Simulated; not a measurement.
# Simulated XPS, UPS and emission spectra of GeSb2Te4, part 2 of 3

What would valence photoemission of GeSb2Te4 look like, and what sets its shape?

DFT, PBE, plane-wave PAW, default files, scalar-relativistic (the session's first sound run).

So far. Step 2 (Self-consistent run, DOS and bands): The DOS rests on a finite mesh, so a small value at the Fermi level is uncertain. At the Fermi level the DOS is 0.42 states/eV a cell, and on the broadened curves Te 5p holds 51 % of the total there.

**3. With spin–orbit coupling**

This step: DFT, PBE, plane-wave PAW, default files, with spin-orbit coupling.

Spin–orbit coupling splits and shifts levels of heavy atoms, so the bands are solved again with spinors.

Input file input.yaml:

```yaml
crystal:
  lattice:
    - [2.1592890373, 1.246666107, 13.2280394098]
    - [-2.1592890373, 1.246666107, 13.2280394098]
    - [0.0, -2.4933322139, 13.2280394098]
  atoms:
    - { symbol: Te, position: [0.708972, 0.708972, 0.708972] }
    - { symbol: Te, position: [0.291028, 0.291028, 0.291028] }
    - { symbol: Te, position: [0.569683, 0.569683, 0.569683] }
    - { symbol: Te, position: [0.430317, 0.430317, 0.430317] }
    - { symbol: Sb, position: [0.859411, 0.859411, 0.859411] }
    - { symbol: Sb, position: [0.140589, 0.140589, 0.140589] }
    - { symbol: Ge, position: [0.0, 0.0, 0.0] }
kpoints:
  mp_grid: { grid: [10, 10, 10] }
  band_path:
    path:
      - [[0.0, 0.0, 0.0], [0.5, 0.5, 0.5], [0.827412, 0.172588, 0.5]]
      - [[0.5, -0.172588, 0.172588], [0.5, 0.0, 0.0], [0.0, 0.0, 0.0], [0.336294, -0.336294, 0.0]]
      - [[0.663706, 0.0, 0.336294], [0.5, 0.0, 0.5], [0.0, 0.0, 0.0]]
    npoints: 12
scf:
  occupations: { method: fermi_dirac, width: 0.05 }
  n_extra_bands: 36
hamiltonian:
  xc: pbe
  pseudopotentials: { kind: paw_fr }
output:
  forces: true
  stress: true
  dos:
    projected: true
    de: 0.05
    e_range: [-30, 12]
    nscf_kmesh: { grid: [16, 16, 16] }
    method: { smearing: { sigma: 0.08, scheme: gaussian } }
  fatbands: true
magnetization:
  noncollinear: true
  spin_orbit: true
```

Launch:

```console
> dft run input.yaml --threads 4 --pin off --max-ram 8192MiB --backend cpu --events-out ev --progress --plain --runs-dir out
```

Numbers of over 12 decimals in the logs are rounded to 6 here.

What it wrote:

```text
basis.fft_grid_basis auto: the FFT boxes are laid along the combinations [[1, 0, -1], [0, 1, -1], [0, 0, 1]] of the cell's own vectors, 4.319, 4.319 and 13.461 Å long. The dense box has 30×30×90 points. Along the cell's own vectors, as sized, it would have 90×90×90, 9.00 times as many. Of the 12 symmetry operations that the crystal satisfies within crystal.symmetry.tolerance (time reversal apart; of a slab, those tha [...]
scf.n_extra_bands = 36 over 108 filled bands (N_el = 108.0): the run solves 144 bands
Engine: dft, aarch64-unknown-linux-gnu
Pseudopotentials: kind: paw_fr
Pseudopotential: Te, paw_fr, valence charge 16, recommended cutoff 420 eV (normal), Te.paw#standard-fr
Pseudopotential: Sb, paw_fr, valence charge 15, recommended cutoff 420 eV (normal), Sb.paw#standard-fr
Pseudopotential: Ge, paw_fr, valence charge 14, recommended cutoff 420 eV (normal), Ge.paw#standard-fr
Functional definition: PBE
  parameter kappa = 0.804
  parameter beta = 0.066725
  exchange = pbe_x(kappa = kappa, mu = beta*pi^2/3)
  correlation = pbe_c(beta = beta)
non-collinear run that drives no moment, with spin-orbit: no starting moment large enough to seed its density (crystal.atoms[].spin), no starting occupations that ask for one, no magnetisation constraint and no magnetic field, so the semilocal B_xc is pinned to zero
Crystal: 7 atoms, lattice volume = 213.652 Å³
Basis set: ecut = 420 eV, 4191 PW (Γ), FFT grids on a1−a3, a2−a3, a3, exchange–correlation on 60×60×180 points (8 copies of the dense FFT grid, shifted against one another)
Bands: 144, of which v1, the nominal top of the filled ones, is band 108 counted from 1 (107 counted from 0)
Symmetry: 12 space group operations + 12 with time reversal
Magnetic group: BNS 166.98 (UNI 1328), of the structure as read, at distance tolerance 6.0e-5 Å
k-points: 116 of 1000
Projection manifold: j_resolved (fully-relativistic pseudo-atomic orbitals)
Non-local potential: Te, projectors of the file, l = 0: 2, l = 1: 4, l = 2: 4, l = 3: 4
Non-local potential: Sb, projectors of the file, l = 0: 2, l = 1: 4, l = 2: 4, l = 3: 4
Non-local potential: Ge, projectors of the file, l = 0: 2, l = 1: 4, l = 2: 6, l = 3: 2
PAW form: soft (Blöchl's): semilocal exchange-correlation on the pseudo side does not see the compensation charge
PAW one-centre angular grid: Te, 590 points (default); XC on 64 Gauss nodes
PAW one-centre angular grid: Sb, 590 points (default); XC on 96 Gauss nodes
PAW one-centre angular grid: Ge, 590 points (default); XC on 64 Gauss nodes
Initial density: superposition of atomic densities (chi_scale 0.1, normalization cell, long waves kept (reshape's long-wave potential 0.03 eV rms))
Initial wavefunctions: pseudopotential atomic-orbital guess
Functional: x = pbe(κ = 0.804, μ = 0.219515), c = pbe(β = 0.066725)
SCF iter   1: F=—  HF=-45199.799719 eV  |F-HF|=—  |Δ(HF+E_count)|=         —  Δρ=1.45e-2  dr2=2.53e0  dr2_m=0.00e0 (ungated)  ethr=3.10e-3  |M|=0.00e0 ∫|m|=0.00e0 μB  |m|>n=0.0e0 m-floor=0.0e0 τ_xc=0.0e0  β_m=0.30  ⟨swp⟩=7.4  Hψ=40249  notcnv=0  defer=1950
preconditioner: auto → Kerker (q_TF=auto, 2.435 Å⁻¹)  [metal: Δε(μ)=0.035 eV  Ē_g=9.905 eV  σ=0.050 eV  W_gap=0.17  n_scr=58 (ndim 8)  ℏωp=15.7 eV  f_vac=0.001  D(μ)=1.12/eV (n_scr^D=4)]
spin=Noncollinear: Kerker preconditioning applied to the charge; magnetization (m_x, m_y, m_z) channels mix plain (no charge-response kernel on spin).
SCF iter   2: F=—  HF=-45199.708094 eV  |F-HF|=—  |Δ(HF+E_count)|=   9.16e-2  Δρ=1.12e-2  dr2=1.60e0  dr2_m=0.00e0 (ungated)  ethr=2.34e-3  |M|=0.00e0 ∫|m|=0.00e0 μB  |m|>n=0.0e0 m-floor=0.0e0 τ_xc=0.0e0  β_m=0.65  ⟨swp⟩=1.0  Hψ=9628  notcnv=0  defer=2072
SCF iter   3: F=—  HF=-45199.578699 eV  |F-HF|=—  |Δ(HF+E_count)|=   1.29e-1  Δρ=2.30e-3  dr2=2.76e-2  dr2_m=0.00e0 (ungated)  ethr=1.48e-3  |M|=0.00e0 ∫|m|=0.00e0 μB  |m|>n=0.0e0 m-floor=0.0e0 τ_xc=0.0e0  β_m=0.67  ⟨swp⟩=2.1  Hψ=8448  notcnv=0  defer=2186
SCF iter   4: F=—  HF=-45199.577646 eV  |F-HF|=—  |Δ(HF+E_count)|=   1.05e-3  Δρ=1.21e-3  dr2=9.30e-3  dr2_m=0.00e0 (ungated)  ethr=2.55e-5  |M|=0.00e0 ∫|m|=0.00e0 μB  |m|>n=0.0e0 m-floor=0.0e0 τ_xc=0.0e0  β_m=0.74  ⟨swp⟩=2.1  Hψ=12162  notcnv=0  defer=2810
SCF iter   5: F=—  HF=-45199.577607 eV  |F-HF|=—  |Δ(HF+E_count)|=   3.82e-5  Δρ=4.94e-4  dr2=3.13e-3  dr2_m=0.00e0 (ungated)  ethr=8.61e-6  |M|=0.00e0 ∫|m|=0.00e0 μB  |m|>n=0.0e0 m-floor=0.0e0 τ_xc=0.0e0  β_m=0.82  ⟨swp⟩=2.0  Hψ=8237  notcnv=0  defer=2810
SCF iter   6: F=—  HF=-45199.577682 eV  |F-HF|=—  |Δ(HF+E_count)|=   7.47e-5  Δρ=2.77e-4  dr2=2.91e-4  dr2_m=0.00e0 (ungated)  ethr=2.90e-6  |M|=0.00e0 ∫|m|=0.00e0 μB  |m|>n=0.0e0 m-floor=0.0e0 τ_xc=0.0e0  β_m=0.84  ⟨swp⟩=2.0  Hψ=9762  notcnv=0  defer=2806
SCF iter   7: F=—  HF=-45199.577726 eV  |F-HF|=—  |Δ(HF+E_count)|=   4.38e-5  Δρ=9.79e-5  dr2=3.42e-5  dr2_m=0.00e0 (ungated)  ethr=2.69e-7  |M|=0.00e0 ∫|m|=0.00e0 μB  |m|>n=0.0e0 m-floor=0.0e0 τ_xc=0.0e0  β_m=0.92  ⟨swp⟩=2.0  Hψ=9739  notcnv=0  defer=2806
SCF iter   8: F=—  HF=-45199.577654 eV  |F-HF|=—  |Δ(HF+E_count)|=   7.20e-5  Δρ=3.25e-5  dr2=8.78e-6  dr2_m=0.00e0 (ungated)  ethr=3.17e-8  |M|=0.00e0 ∫|m|=0.00e0 μB  |m|>n=0.0e0 m-floor=0.0e0 τ_xc=0.0e0  β_m=0.96  ⟨swp⟩=2.1  Hψ=10213  notcnv=0  defer=2806
SCF iter   9: F=—  HF=-45199.577657 eV  |F-HF|=—  |Δ(HF+E_count)|=   2.66e-6  Δρ=1.36e-5  dr2=7.63e-7  dr2_m=0.00e0 (ungated)  ethr=8.13e-9  |M|=0.00e0 ∫|m|=0.00e0 μB  |m|>n=0.0e0 m-floor=0.0e0 τ_xc=0.0e0  β_m=0.98  ⟨swp⟩=2.0  Hψ=8687  notcnv=0  defer=2806
SCF iter  10: F=—  HF=-45199.577657 eV  |F-HF|=—  |Δ(HF+E_count)|=   4.75e-7  Δρ=4.30e-6  dr2=1.66e-7  dr2_m=0.00e0 (ungated)  ethr=7.06e-10  |M|=0.00e0 ∫|m|=0.00e0 μB  |m|>n=0.0e0 m-floor=0.0e0 τ_xc=0.0e0  β_m=0.99  ⟨swp⟩=2.0  Hψ=11603  notcnv=0  defer=2806
SCF iter  11: F=-45199.577657 eV  HF=-45199.577657 eV  |F-HF|=2.27e-9  |Δ(HF+E_count)|=   3.69e-8  Δρ=1.43e-6  dr2=5.47e-9  dr2_m=0.00e0 (ungated)  ethr=9.26e-11  |M|=0.00e0 ∫|m|=0.00e0 μB  |m|>n=0.0e0 m-floor=0.0e0 τ_xc=0.0e0  ⟨swp⟩=15.4  Hψ=44637  notcnv=0
SCF 1 converged in 11 iterations: F = -45199.577657 eV  dr2 = 5.47e-9
[...]
NSCF: frozen V_eff on 87 k-points
NSCF: frozen V_eff on 417 k-points
```

The job ended after 22 min (4 threads of Arm Neoverse V1, shared host; peak memory 6 GiB).

The run was cut off at the time limit after its SCF cycle had converged; no result of it is taken.

**4. With PBEsol**

This step: DFT, PBEsol, plane-wave PAW, default files, scalar-relativistic.

The run is repeated with PBEsol on the same cell, to see how much the levels hang on the functional.

Edit input.yaml of step 3 so:

```diff
@@ -23,6 +23,6 @@
   occupations: { method: fermi_dirac, width: 0.05 }
-  n_extra_bands: 36
+  n_extra_bands: 18
 hamiltonian:
-  xc: pbe
-  pseudopotentials: { kind: paw_fr }
+  xc: pbesol
+  pseudopotentials: { kind: paw }
 output:
@@ -35,6 +35,2 @@
     nscf_kmesh: { grid: [16, 16, 16] }
-    method: { smearing: { sigma: 0.08, scheme: gaussian } }
   fatbands: true
-magnetization:
-  noncollinear: true
-  spin_orbit: true
```

What it wrote:

```text
[...]
Crystal: 7 atoms, lattice volume = 213.652 Å³
Basis set: ecut = 420 eV, 4191 PW (Γ), FFT grids on a1−a3, a2−a3, a3, exchange–correlation on 60×60×180 points (8 copies of the dense FFT grid, shifted against one another)
Bands: 72, of which v1, the nominal top of the filled ones, is band 54 counted from 1 (53 counted from 0)
Symmetry: 12 space group operations
[...]
k-points: 116 of 1000
[...]
SCF iter   1: F=—  HF=-44675.718550 eV  |F-HF|=—  |Δ(HF+E_count)|=         —  Δρ=3.01e-3  dr2=1.05e-1  ethr=1.77e-3  ⟨swp⟩=6.4  Hψ=33727  notcnv=0  defer=684
[...]
SCF iter   9: F=-44675.700228 eV  HF=-44675.700228 eV  |F-HF|=8.16e-9  |Δ(HF+E_count)|=   1.98e-8  Δρ=2.40e-6  dr2=2.30e-8  ethr=9.26e-11  ⟨swp⟩=16.1  Hψ=45845  notcnv=0
SCF 1 converged in 9 iterations: F = -44675.700228 eV  dr2 = 2.30e-8
[...]
NSCF: frozen V_eff on 87 k-points
[...]
SCF converged after 9 iterations
Free energy (F): -44675.700228 eV
[...]
Internal energy: -44675.684729 eV  (E = F + TS)
E sigma→0 (E₀):  -44675.692478 eV
Entropy (-TS):   -0.015499 eV (-2.214 meV/atom)
Fermi energy:    9.242989 eV
[...]
--- Forces (eV/Å), atoms counted from 1 ---
  atom   1  Te     0.00000000    -0.00000000    -0.13180130
  atom   2  Te     0.00000000     0.00000000     0.13180130
  atom   3  Te     0.00000000     0.00000000     0.00745509
  atom   4  Te     0.00000000    -0.00000000    -0.00745509
  atom   5  Sb     0.00000000    -0.00000000    -0.03017371
  atom   6  Sb     0.00000000     0.00000000     0.03017371
  atom   7  Ge    -0.00000000     0.00000000     0.00000000
  max |Σ_I F_I| component: 2.08e-17 eV/Å
--- Stress (GPa, compression-positive) ---
       -2.514966       0.000000      -0.000000
        0.000000      -2.514966      -0.000000
       -0.000000      -0.000000      -2.832044
  P = ⅓ Tr σ = -2.6207 GPa (-26.207 kbar)
--- Band table (eV; the first three rows and the last of 116) ---
  k-point 0: bands = [... 50 lower, 8.1956, 8.1956, 8.3264, 9.0959, 9.3562, 9.3562, 9.9241, 10.4388, ... 14 higher]
  k-point 1: bands = [... 50 lower, 8.0766, 8.4352, 8.5453, 9.2170, 9.2510, 9.3285, 10.0036, 10.8526, ... 14 higher]
  k-point 2: bands = [... 50 lower, 7.9049, 8.3593, 8.6491, 9.1013, 9.5427, 9.7562, 10.0304, 11.3357, ... 14 higher]
  k-point 115: bands = [... 50 lower, 8.1296, 8.4084, 8.4084, 9.1070, 9.1070, 9.4459, 9.4883, 10.8289, ... 14 higher]
```

Elapsed: 2.5 min, on 4 threads; peak memory 2.7 GiB; 9.8 min of CPU time.

Numbers from this step:

* free energy: -44675.7002 eV
* energy at zero smearing: -44675.6925 eV
* smearing term TS: 0.01550 eV
* Fermi energy: 9.243 eV
* pressure: -2.621 GPa
* share of occupied states in no projected shell: 0.0039 of the occupied states in the window
* DOS at the Fermi level: 0.4026 states/eV/cell

The electronic bands at the labelled points (eV, zero at the Fermi level; # counts the bands kept):

```tsv
point	#16	#17	#18	#19	#20	#21	#22	#23
Γ	-1.05	-1.05	-0.92	-0.15	0.11	0.11	0.68	1.19
halfway	-1.01	-0.94	-0.94	-0.04	-0.02	-0.02	0.51	1.37
T	-1.12	-0.84	-0.84	-0.14	-0.14	0.20	0.24	1.58
halfway	-1.78	-1.42	-0.93	-0.20	0.20	1.18	1.30	2.25
H2	-2.52	-1.19	-1.07	-0.23	0.39	1.02	1.37	3.13
jump to H0	-2.52	-1.19	-1.07	-0.23	0.39	1.02	1.37	3.13
halfway	-2.34	-0.92	-0.70	-0.38	0.22	0.60	0.78	2.86
L	-1.58	-1.42	-1.40	-0.49	0.15	0.77	1.04	2.09
halfway	-1.37	-1.04	-0.92	-0.69	0.49	0.92	1.11	2.12
Γ	-1.05	-1.05	-0.92	-0.15	0.11	0.11	0.68	1.19
halfway	-1.21	-1.01	-0.60	-0.31	0.56	0.63	0.76	1.84
S0	-2.17	-1.57	-0.70	-0.47	0.66	0.72	1.57	2.85
jump to S2	-2.17	-1.57	-0.70	-0.47	0.66	0.72	1.57	2.85
halfway	-2.22	-1.86	-1.04	-0.91	0.99	1.06	1.63	2.48
F	-2.42	-2.05	-0.77	-0.15	0.07	0.12	1.61	1.96
halfway	-1.34	-1.02	-0.72	-0.17	0.44	0.60	0.95	1.87
Γ	-1.05	-1.05	-0.92	-0.15	0.11	0.11	0.68	1.19
```

Of the projections kept (Te s, Te p, Sb s, Sb p, Ge s, Ge p, not projected), the largest for each band there; the rest of the weight can lie on other orbitals:

```tsv
point	#16	#17	#18	#19	#20	#21	#22	#23
Γ	Te p 0.67	Te p 0.67	Sb p 0.43	Te p 0.49	Te p 0.55	Te p 0.55	Te p 0.72	Sb p 0.57
T	Sb p 0.47	Te p 0.86	Te p 0.86	Sb p 0.54	Sb p 0.54	Te p 0.42	Te p 0.58	Sb p 0.70
H2	Te p 0.56	Te p 0.62	Te p 0.61	Te p 0.70	Te p 0.48	Te p 0.67	Te p 0.62	Sb p 0.47
H0	Te p 0.56	Te p 0.62	Te p 0.61	Te p 0.70	Te p 0.48	Te p 0.67	Te p 0.62	Sb p 0.47
L	Te p 0.51	Te p 0.68	Te p 0.50	Te p 0.64	Te p 0.47	Te p 0.71	Te p 0.69	Sb p 0.45
Γ	Te p 0.67	Te p 0.67	Sb p 0.43	Te p 0.49	Te p 0.55	Te p 0.55	Te p 0.72	Sb p 0.57
```

The DOS has structure finer than the step of the table below, so its rows give means over 2 eV, whole bins alone (the curve runs from -30.0 to 6.22 eV). Peaks (eV: height): total -29.3: 172, -24.6: 100; Te 5p -3.3: 4.40, -1.3: 3.21, -0.9: 3.28, 0.5: 3.38; Te 5s -11.8: 4.42, -10.6: 6.23, -9.6: 1.49; Sb 5p -4.1: 1.43, 0.3: 1.84, 2.4: 2.15, 3.0: 2.08; Sb 5s -9.7: 4.43, -8.8: 1.62.

Table of DOS by E, zero at the Fermi level; means over each step; 7 of 9 lines; values in states/eV/cell:

```tsv
E (eV)	total	Te 5p	Te 5s	Sb 5p	Sb 5s	Ge 4p	Ge 4s
-26	0	0	0	0	0	0	0
-24	5.00	8.1e-4	3.0e-4	3.1e-6	0	2.2e-5	0
-22	0	0	0	0	0	0	0
-20	0	0	0	0	0	0	0
-18	0	0	0	0	0	0	0
-16	0	0	0	0	0	0	0
-14	0.107	0.00335	0.0716	0.00343	0.0252	0.00122	0.00259
-12	2.49	0.128	1.83	0.158	0.220	0.0586	0.0882
-10	2.54	0.171	1.36	0.111	0.761	0.0982	0.0360
-8	1.68	0.300	0.200	0.0407	0.587	0.00421	0.542
-6	0.798	0.368	0.0617	0.231	0.0187	0.0302	0.0855
-4	4.76	3.08	0.0756	1.13	0.0846	0.323	0.0368
-2	4.62	2.74	0.141	0.984	0.112	0.540	0.0447
0	4.27	2.52	0.112	1.03	0.131	0.242	0.123
2	3.51	1.13	0.0784	1.25	0.0385	0.555	0.0267
4	5.14	1.23	0.0528	0.845	0.0103	0.935	0.00640
```

The two runs compared:

```tsv
quantity	this run	base run	difference
DOS at the Fermi level (states/eV/cell)	0.4026	0.422	-0.0194
```

**5. With r²SCAN**

This step: DFT, r2SCAN, plane-wave PAW, default files, scalar-relativistic.

The run is repeated with r²SCAN on the same cell, to see how much the levels hang on the functional.

Edit input.yaml of step 4 so:

```diff
@@ -25,3 +25,3 @@
 hamiltonian:
-  xc: pbesol
+  xc: r2scan
   pseudopotentials: { kind: paw }
```

What it wrote:

```text
[...]
Crystal: 7 atoms, lattice volume = 213.652 Å³
Basis set: ecut = 500 eV, 5383 PW (Γ), FFT grids on a1−a3, a2−a3, a3, exchange–correlation on 128×128×400 points (64 copies of the dense FFT grid, shifted against one another)
Bands: 72, of which v1, the nominal top of the filled ones, is band 54 counted from 1 (53 counted from 0)
Symmetry: 12 space group operations
[...]
k-points: 116 of 1000
[...]
SCF iter   1: F=—  HF=-45280.103252 eV  |F-HF|=—  |Δ(HF+E_count)|=         —  Δρ=4.86e-3  dr2=3.06e-1  dr2_τ=2.64e-3  ethr=1.77e-3  ⟨swp⟩=6.4  Hψ=33785  notcnv=0  defer=713
[...]
SCF iter   9: F=-45280.111118 eV  HF=-45280.111118 eV  |F-HF|=3.97e-8  |Δ(HF+E_count)|=   3.68e-8  Δρ=2.75e-6  dr2=6.64e-8  dr2_τ=5.26e-10  ethr=9.26e-11  ⟨swp⟩=17.1  Hψ=48502  notcnv=0
SCF 1 converged in 9 iterations: F = -45280.111118 eV  dr2 = 6.64e-8
[...]
SCF converged after 9 iterations
Free energy (F): -45280.111118 eV
[...]
Internal energy: -45280.095026 eV  (E = F + TS)
E sigma→0 (E₀):  -45280.103072 eV
Entropy (-TS):   -0.016091 eV (-2.299 meV/atom)
Fermi energy:    9.306422 eV
[...]
--- Forces (eV/Å), atoms counted from 1 ---
  atom   1  Te     0.00000000    -0.00000000    -0.22778715
  atom   2  Te     0.00000000     0.00000000     0.22778715
  atom   3  Te     0.00000000    -0.00000000    -0.09489257
  atom   4  Te     0.00000000     0.00000000     0.09489257
  atom   5  Sb     0.00000000    -0.00000000    -0.07814026
  atom   6  Sb     0.00000000     0.00000000     0.07814026
  atom   7  Ge     0.00000000     0.00000000    -0.00000000
  max |Σ_I F_I| component: 8.41e-29 eV/Å
--- Stress (GPa, compression-positive) ---
       -0.853339       0.000000      -0.000000
        0.000000      -0.853339      -0.000000
       -0.000000      -0.000000      -1.093557
  P = ⅓ Tr σ = -0.9334 GPa (-9.334 kbar)
--- Band table (eV; the first three rows and the last of 116) ---
  k-point 0: bands = [... 50 lower, 8.1209, 8.1209, 8.5223, 9.2678, 9.3574, 9.3574, 10.1235, 10.5317, ... 14 higher]
  k-point 1: bands = [... 50 lower, 8.0727, 8.4217, 8.4844, 9.2103, 9.3767, 9.4882, 10.1244, 10.9595, ... 14 higher]
  k-point 2: bands = [... 50 lower, 7.9126, 8.3034, 8.7396, 9.1615, 9.5349, 9.8562, 10.2035, 11.4716, ... 14 higher]
  k-point 115: bands = [... 50 lower, 8.2462, 8.3508, 8.3508, 9.0943, 9.0943, 9.6567, 9.6943, 10.9376, ... 14 higher]
```

Elapsed: 4.4 min, on 4 threads; peak memory 3.7 GiB.

This step gave:

| Property | Result |
| --- | --- |
| free energy | -45280.1111 eV |
| energy at zero smearing | -45280.1031 eV |
| smearing term TS | 0.01609 eV |
| Fermi energy | 9.306 eV |
| pressure | -0.9334 GPa |
| share of occupied states in no projected shell | 0.0057 of the occupied states in the window |
| DOS at the Fermi level | 0.5037 states/eV/cell |

The electronic bands at the labelled points (eV, zero at the Fermi level; # counts the bands kept):

```tsv
point	#16	#17	#18	#19	#20	#21	#22	#23
Γ	-1.18	-1.18	-0.78	-0.04	0.05	0.05	0.82	1.23
halfway	-1.06	-1.06	-0.91	-0.08	-0.08	0.10	0.66	1.41
T	-1.06	-0.95	-0.95	-0.21	-0.21	0.35	0.39	1.63
halfway	-1.91	-1.56	-0.94	-0.21	0.23	1.24	1.39	2.40
H2	-2.64	-1.25	-1.12	-0.27	0.43	1.03	1.51	3.35
jump to H0	-2.64	-1.25	-1.12	-0.27	0.43	1.03	1.51	3.35
halfway	-2.49	-0.98	-0.78	-0.39	0.26	0.70	0.84	3.06
L	-1.63	-1.55	-1.44	-0.45	0.24	0.75	1.17	2.22
halfway	-1.40	-1.16	-0.92	-0.66	0.43	1.00	1.20	2.22
Γ	-1.18	-1.18	-0.78	-0.04	0.05	0.05	0.82	1.23
halfway	-1.31	-1.07	-0.67	-0.26	0.61	0.68	0.79	1.97
S0	-2.30	-1.63	-0.76	-0.49	0.68	0.78	1.69	3.04
jump to S2	-2.30	-1.63	-0.76	-0.49	0.68	0.78	1.69	3.04
halfway	-2.37	-1.90	-1.11	-0.97	1.06	1.12	1.74	2.67
F	-2.51	-2.15	-0.89	-0.08	0.02	0.25	1.72	2.26
halfway	-1.33	-1.16	-0.72	-0.20	0.50	0.56	1.07	1.92
Γ	-1.18	-1.18	-0.78	-0.04	0.05	0.05	0.82	1.23
```

Of the projections kept (Te s, Te p, Sb s, Sb p, Ge s, Ge p, not projected), the largest for each band there; the rest of the weight can lie on other orbitals:

```tsv
point	#16	#17	#18	#19	#20	#21	#22	#23
Γ	Te p 0.68	Te p 0.68	Sb p 0.39	Te p 0.51	Te p 0.55	Te p 0.55	Te p 0.71	Sb p 0.57
T	Sb p 0.44	Te p 0.86	Te p 0.86	Sb p 0.54	Sb p 0.54	Te p 0.44	Te p 0.60	Sb p 0.70
H2	Te p 0.56	Te p 0.63	Te p 0.62	Te p 0.69	Te p 0.48	Te p 0.65	Te p 0.62	Sb p 0.47
H0	Te p 0.56	Te p 0.63	Te p 0.62	Te p 0.69	Te p 0.48	Te p 0.65	Te p 0.62	Sb p 0.47
L	Te p 0.55	Te p 0.69	Te p 0.51	Te p 0.62	Te p 0.46	Te p 0.70	Te p 0.69	Sb p 0.49
Γ	Te p 0.68	Te p 0.68	Sb p 0.39	Te p 0.51	Te p 0.55	Te p 0.55	Te p 0.71	Sb p 0.57
```

Simulated valence spectra by photon energy, shown to 13 eV, since a deeper line would dwarf them at some energies; the 100 % can be that line's tail at the edge; this run's widths, added to any smearing of the DOS itself: Gaussian 0.3 eV, Lorentzian 0.1 eV plus 0.03 an eV of depth. The intensity by binding energy, zero at the Fermi level; values in % of the maximum within 13 eV:

```tsv
binding energy (eV)	21.2 eV	60 eV	1486.7 eV	5950 eV
-1.0	1.30	1.29	1.61	1.20
-0.5	2.38	2.18	2.80	2.11
0.0	17.4	14.9	19.5	14.9
0.5	70.9	58.3	78.2	60.0
1.0	76.6	56.0	80.1	60.5
1.5	71.9	50.2	74.0	54.8
2.0	66.6	46.7	69.2	50.6
2.5	81.3	55.9	83.3	60.7
3.0	86.2	59.1	87.4	64.2
3.5	99.5	66.8	99.4	72.9
4.0	89.2	58.7	88.3	64.6
4.5	79.0	51.7	78.0	57.0
5.0	53.7	35.4	53.4	38.9
5.5	34.7	23.4	35.2	25.8
6.0	13.5	11.9	15.8	12.2
6.5	4.42	12.6	11.5	10.7
7.0	4.50	20.8	17.3	16.6
7.5	6.41	36.0	29.0	28.3
8.0	9.75	60.1	47.5	46.5
8.5	7.96	51.0	40.9	40.9
9.0	5.84	40.2	34.7	37.1
9.5	5.36	41.5	36.4	39.5
10.0	8.38	71.0	62.4	68.4
10.5	3.82	41.5	36.8	40.5
11.0	5.42	92.0	82.8	92.2
11.5	-	76.4	68.2	75.1
12.0	-	76.1	67.3	74.5
12.5	-	78.9	70.4	78.4
```

Spectra as before, but with a recipe of its own (widths, and in some runs the light), which changes peak heights and what is resolved: Gaussian 0.3 eV, Lorentzian 0.1 eV plus 0.03 times the binding energy, linear light, analyser at 0°, Fermi edge at 20 K; some photon energies differ too.

Side by side:

```tsv
quantity	this run	base run	difference
DOS at the Fermi level (states/eV/cell)	0.5037	0.422	0.0817
```

(Part 2 of 3 ends here.)

[Logs are printed without paths, hosts, clocks, repeated set-up lines and the standing remarks that a program may print on its own settings, such as how far it seeks lower states.]

[Hosts, paths, dates, database ids (printed as entryN), source tags and the programs' standing remarks are cut or masked in the printed files.]

[Maps of the electrostatic potential energy from the program leave out the sawtooth potential of an applied field or a dipole correction, so their vacuum need not be flat; work functions include it.]

[Peak lists hold at most the 14 tallest peaks of each spectrum; further lines can be left out.]
